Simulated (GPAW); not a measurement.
# AgI: optical spectrum from first principles

Aim: the dielectric function of AgI, and the optical constants that follow from it. The cell comes from an older database entry, whose edges can differ from later determinations, mostly by under a per cent.

Calculated with GPAW 26.7.0; DFT, PBE, plane-wave PAW (GPAW data sets), scalar-relativistic, RPA, optical limit.

The database entry behind the starting cell differs from later determinations by our own check (about 0.3 % short), so it need not match the best structure at ambient conditions.

## (1) Starting point

Symmetry: F-43m, No. 216, cubic system. Conventional cell: a = 6.473 Å, b = 6.473 Å, c = 6.473 Å, α = 90.00°, β = 90.00°, γ = 90.00°. I has 4 Ag at 2.80 Å nearest. Nearest to Ag lie 4 I at 2.80 Å. Farther neighbours and most contacts between anions are not listed.

Coordinates:

```
I Ag
1.0
     0.00000    3.23650    3.23650
     3.23650    0.00000    3.23650
     3.23650    3.23650    0.00000
I Ag
1 1
Direct
  0.75000 0.75000 0.75000
  0.00000 0.00000 0.00000
```

## (2) Dielectric function, RPA

Local fields let the induced charge screen the field inside the cell, which as a rule lowers ε, most along directions where the density is uneven.

Contents of df.py:

```python
from gpaw.response.df import DielectricFunction

df = DielectricFunction('full.gpw', frequencies={'type': 'nonlinear', 'domega0': 0.03, 'omega2': 8},
                        ecut=50,
                        eta=0.15,
                        nbands=44,
                        txt='df.txt')
for direction in ['x']:
    df.get_dielectric_function(xc='RPA', direction=direction, filename=f'df_{direction}.csv')
```

Launch:

```console
> OMP_NUM_THREADS=1 python df.py
```

Numbers of over 12 decimals in the logs are rounded to 6 here.

Output:

```text
Using integrator: PointIntegrator
NonLinearFrequencyDescriptor(from 0.000 to 88.070 eV, 529 points)
Nonperiodic BCs:  [False False False]
Using integrator: PointIntegrator
NonLinearFrequencyDescriptor(from 0.000 to 88.070 eV, 529 points)
Nonperiodic BCs:  [False False False]

Calculating chi0 body with:
    Ground state adapter containing:
    Number of spins: 1
    Number of kpoints: 729
    Number of irreducible kpoints: 35
    Number of completely occupied states: 12
    Number of partially occupied states: 12

    Linear response parametrization:
    q_c: [0.0, 0.0, 0.0]
    Number of frequency points: 529
    Planewave cutoff: 50.0
    Number of bands: 44
    Number of planewaves: 59
    Broadening (eta): 0.15

Integrating chi0 body.

Symmetries of q_c:
    Direct symmetries (Uq -> q): 24
    Indirect symmetries (TUq -> q): 24
In total 48 allowed symmetries.

35 groups of equivalent kpoints. 95.198903% reduction.

Integral kind: spectral function

Calculating chi0 optical extensions with:
    Ground state adapter containing:
    Number of spins: 1
    Number of kpoints: 729
    Number of irreducible kpoints: 35
    Number of completely occupied states: 12
    Number of partially occupied states: 12

    Linear response parametrization:
    Number of frequency points: 529
    Planewave cutoff: 50.0
    Number of bands: 44
    Number of planewaves: 59
    Broadening (eta): 0.15
Integrating chi0 head and wings.

Symmetries of q_c:
    Direct symmetries (Uq -> q): 24
    Indirect symmetries (TUq -> q): 24
In total 48 allowed symmetries.

35 groups of equivalent kpoints. 95.198903% reduction.

Integral kind: spectral function wings
```

Elapsed: 12 s, on 1 thread of Arm Neoverse V1, shared host; peak memory 0.31 GiB.

Read-outs, printed or worked out from the files:

```
electronic dielectric constant ε∞, mean over x, y and z (by symmetry where fewer were run) : 5.037
main peak of Im epsilon, first axis                                                        : 5.509 eV
```

The Im ε, E ∥ x has structure finer than the step of the table below, so its rows give means over 0.5 eV, whole bins alone (the curve runs from 0 to 14.0 eV). Peaks (eV: height): 3.85: 4.15, 5.51: 6.30, 6.93: 5.28.

Values under the direct gap are tails of Lorentzian lines. Im ε, E ∥ x against photon energy; means over each step:

photon energy (eV), Im ε, E ∥ x and a bar:
```
      0.5       0.05 
      1.0       0.24 #
      1.5       0.62 ###
      2.0       1.30 #######
      2.5       1.44 ########
      3.0       2.20 ############
      3.5       2.92 ################
      4.0       3.73 ####################
      4.5       3.02 ################
      5.0       3.71 ####################
      5.5       5.59 ##############################
      6.0       4.55 ########################
      6.5       4.54 ########################
      7.0       4.87 ##########################
      7.5       4.04 ######################
      8.0       4.07 ######################
      8.5       3.16 #################
      9.0       2.11 ###########
      9.5       2.12 ###########
     10.0       1.88 ##########
     10.5       1.80 #########
     11.0       1.48 ########
     11.5       1.16 ######
     12.0       1.04 #####
     12.5       0.86 ####
     13.0       0.79 ####
     13.5       0.76 ####
```

Re ε, E ∥ x against photon energy:

| photon energy (eV) | Re ε, E ∥ x |
| --- | --- |
| 0.0 | 5.04 |
| 0.5 | 5.11 |
| 1.0 | 5.42 |
| 1.5 | 5.34 |
| 2.0 | 5.29 |
| 2.5 | 5.66 |
| 3.0 | 5.93 |
| 3.5 | 5.02 |
| 4.0 | 4.10 |
| 4.5 | 4.54 |
| 5.0 | 4.47 |
| 5.5 | 3.52 |
| 6.0 | 2.09 |
| 6.5 | 2.58 |
| 7.0 | 0.698 |
| 7.5 | 0.235 |
| 8.0 | -0.00935 |
| 8.5 | -0.712 |
| 9.0 | -0.617 |
| 9.5 | 0.0814 |
| 10.0 | -0.217 |
| 10.5 | -0.164 |
| 11.0 | -0.367 |
| 11.5 | -0.262 |
| 12.0 | -0.0276 |
| 12.5 | 0.0665 |
| 13.0 | 0.175 |
| 13.5 | 0.339 |

The refractive index n and extinction k by photon energy:

| photon energy (eV) | n | k |
| --- | --- | --- |
| 0.0 | 2.24 | 0 |
| 0.5 | 2.26 | 0.0111 |
| 1.0 | 2.33 | 0.0408 |
| 1.5 | 2.31 | 0.118 |
| 2.0 | 2.33 | 0.353 |
| 2.5 | 2.40 | 0.311 |
| 3.0 | 2.47 | 0.396 |
| 3.5 | 2.31 | 0.561 |
| 4.0 | 2.21 | 0.889 |
| 4.5 | 2.22 | 0.629 |
| 5.0 | 2.25 | 0.777 |
| 5.5 | 2.31 | 1.36 |
| 6.0 | 1.89 | 1.22 |
| 6.5 | 1.96 | 1.13 |
| 7.0 | 1.71 | 1.49 |
| 7.5 | 1.47 | 1.39 |
| 8.0 | 1.46 | 1.47 |
| 8.5 | 1.16 | 1.43 |
| 9.0 | 0.871 | 1.17 |
| 9.5 | 1.05 | 1.01 |
| 10.0 | 0.903 | 1.02 |
| 10.5 | 0.923 | 1.01 |
| 11.0 | 0.748 | 0.962 |
| 11.5 | 0.675 | 0.847 |
| 12.0 | 0.727 | 0.746 |
| 12.5 | 0.677 | 0.626 |
| 13.0 | 0.698 | 0.558 |
| 13.5 | 0.770 | 0.504 |

Values under the direct gap are tails of Lorentzian lines. The loss function −Im 1/ε at q → 0, E ∥ x by energy loss; read off at these points:

| energy loss (eV) | loss function −Im 1/ε at q → 0, E ∥ x |
| --- | --- |
| 0.00 | 0 |
| 0.50 | 0.00192 |
| 1.00 | 0.00646 |
| 1.50 | 0.0189 |
| 2.00 | 0.0535 |
| 2.50 | 0.0436 |
| 3.00 | 0.0501 |
| 3.50 | 0.0813 |
| 4.00 | 0.122 |
| 4.50 | 0.0983 |
| 5.00 | 0.109 |
| 5.50 | 0.121 |
| 6.00 | 0.180 |
| 6.50 | 0.168 |
| 7.00 | 0.193 |
| 7.50 | 0.245 |
| 8.00 | 0.233 |
| 8.50 | 0.289 |
| 9.00 | 0.450 |
| 9.22 | 0.530 |
| 9.50 | 0.472 |
| 10.00 | 0.537 |
| 10.50 | 0.534 |
| 11.00 | 0.653 |
| 11.50 | 0.832 |
| 12.00 | 0.921 |
| 12.50 | 1.17 |
| 13.00 | 1.22 |
| 13.08 | 1.23 |
| 13.50 | 1.08 |

The Im ε, E ∥ x has structure finer than the step of the table below, so its rows give means over 0.5 eV, whole bins alone (the curve runs from 0 to 14.0 eV). Peaks (eV: height): without local fields 3.85: 4.31, 5.47: 8.16, 6.66: 8.31; with local fields 3.85: 4.15, 5.51: 6.30, 6.93: 5.28.

Values under the direct gap are tails of Lorentzian lines. The Im ε, E ∥ x by photon energy; means over each step:

| photon energy (eV) | without local fields | with local fields |
| --- | --- | --- |
| 0.5 | 0.0544 | 0.0525 |
| 1.0 | 0.240 | 0.239 |
| 1.5 | 0.622 | 0.625 |
| 2.0 | 1.29 | 1.30 |
| 2.5 | 1.45 | 1.44 |
| 3.0 | 2.26 | 2.20 |
| 3.5 | 3.04 | 2.92 |
| 4.0 | 3.83 | 3.73 |
| 4.5 | 3.27 | 3.02 |
| 5.0 | 4.41 | 3.71 |
| 5.5 | 7.19 | 5.59 |
| 6.0 | 6.19 | 4.55 |
| 6.5 | 7.38 | 4.54 |
| 7.0 | 7.13 | 4.87 |
| 7.5 | 5.68 | 4.04 |
| 8.0 | 4.62 | 4.07 |
| 8.5 | 3.10 | 3.16 |
| 9.0 | 2.25 | 2.11 |
| 9.5 | 2.51 | 2.12 |
| 10.0 | 1.99 | 1.88 |
| 10.5 | 1.88 | 1.80 |
| 11.0 | 1.39 | 1.48 |
| 11.5 | 1.11 | 1.16 |
| 12.0 | 1.03 | 1.04 |
| 12.5 | 0.913 | 0.864 |
| 13.0 | 0.833 | 0.786 |
| 13.5 | 0.833 | 0.762 |

Optical constants at common wavelengths, from n + ik = √ε:

| wavelength (nm) | n | k | R (%) | 1/α |
| --- | --- | --- | --- | --- |
| 1064 | 2.37 | 0.082 | 16.5 | 1.0 µm |
| 633 | 2.38 | 0.360 | 17.6 | 140 nm |
| 532 | 2.36 | 0.271 | 16.9 | 156 nm |
| 450 | 2.43 | 0.352 | 18.3 | 102 nm |
| 365 | 2.32 | 0.642 | 18.8 | 45 nm |
| 308 | 2.18 | 0.884 | 20.0 | 28 nm |
| 193 | 1.91 | 1.093 | 20.9 | 14 nm |

Below the direct gap, k and the depth come from the tails of the Lorentzian lines, not from transitions.

Rows near the edge hang on the gap, which this functional as a rule makes too small, and phonon-assisted absorption is left out.

## (3) What came out

```
electronic dielectric constant ε∞, mean over x, y and z (by symmetry where fewer were run) (RPA) : 5.04
main peak of Im epsilon, first axis                                                              : 5.51 eV
```

At this level (PBE, RPA) AgI has ε∞ = 5.04 and n = 2.29 at 1550 nm, and Im ε peaks at 5.5 eV. Local fields change the static value along x from 5.63 to 5.04 (-11 %). Distinct maxima of Im ε, read by a parabola through the highest points, lie at 3.85 eV (4.2), 5.51 eV (6.3), 6.91 eV (5.3) and 7.96 eV (4.3). Excitons and phonon-assisted transitions are missing; PBE gaps are as a rule too small, which pulls the onset down and ε∞ up. Spin-orbit coupling is left out although heavy atoms are present. The sum runs over mesh points, so small or evenly spaced maxima can still be ripples of the mesh. In this version of GPAW the matrix elements of the optical limit are incomplete, which can lower ε − 1 by up to a tenth where first-row anions or d states rule, and shift it by more in d metals.

[Machine, clock and banner lines and Python warnings are left out of the logs.]

[Logs are printed without paths, hosts, clocks, repeated set-up lines and the standing remarks that a program may print on its own settings, such as how far it seeks lower states.]

[Hosts, paths, dates, database ids (printed as entryN), source tags and the programs' standing remarks are cut or masked in the printed files.]
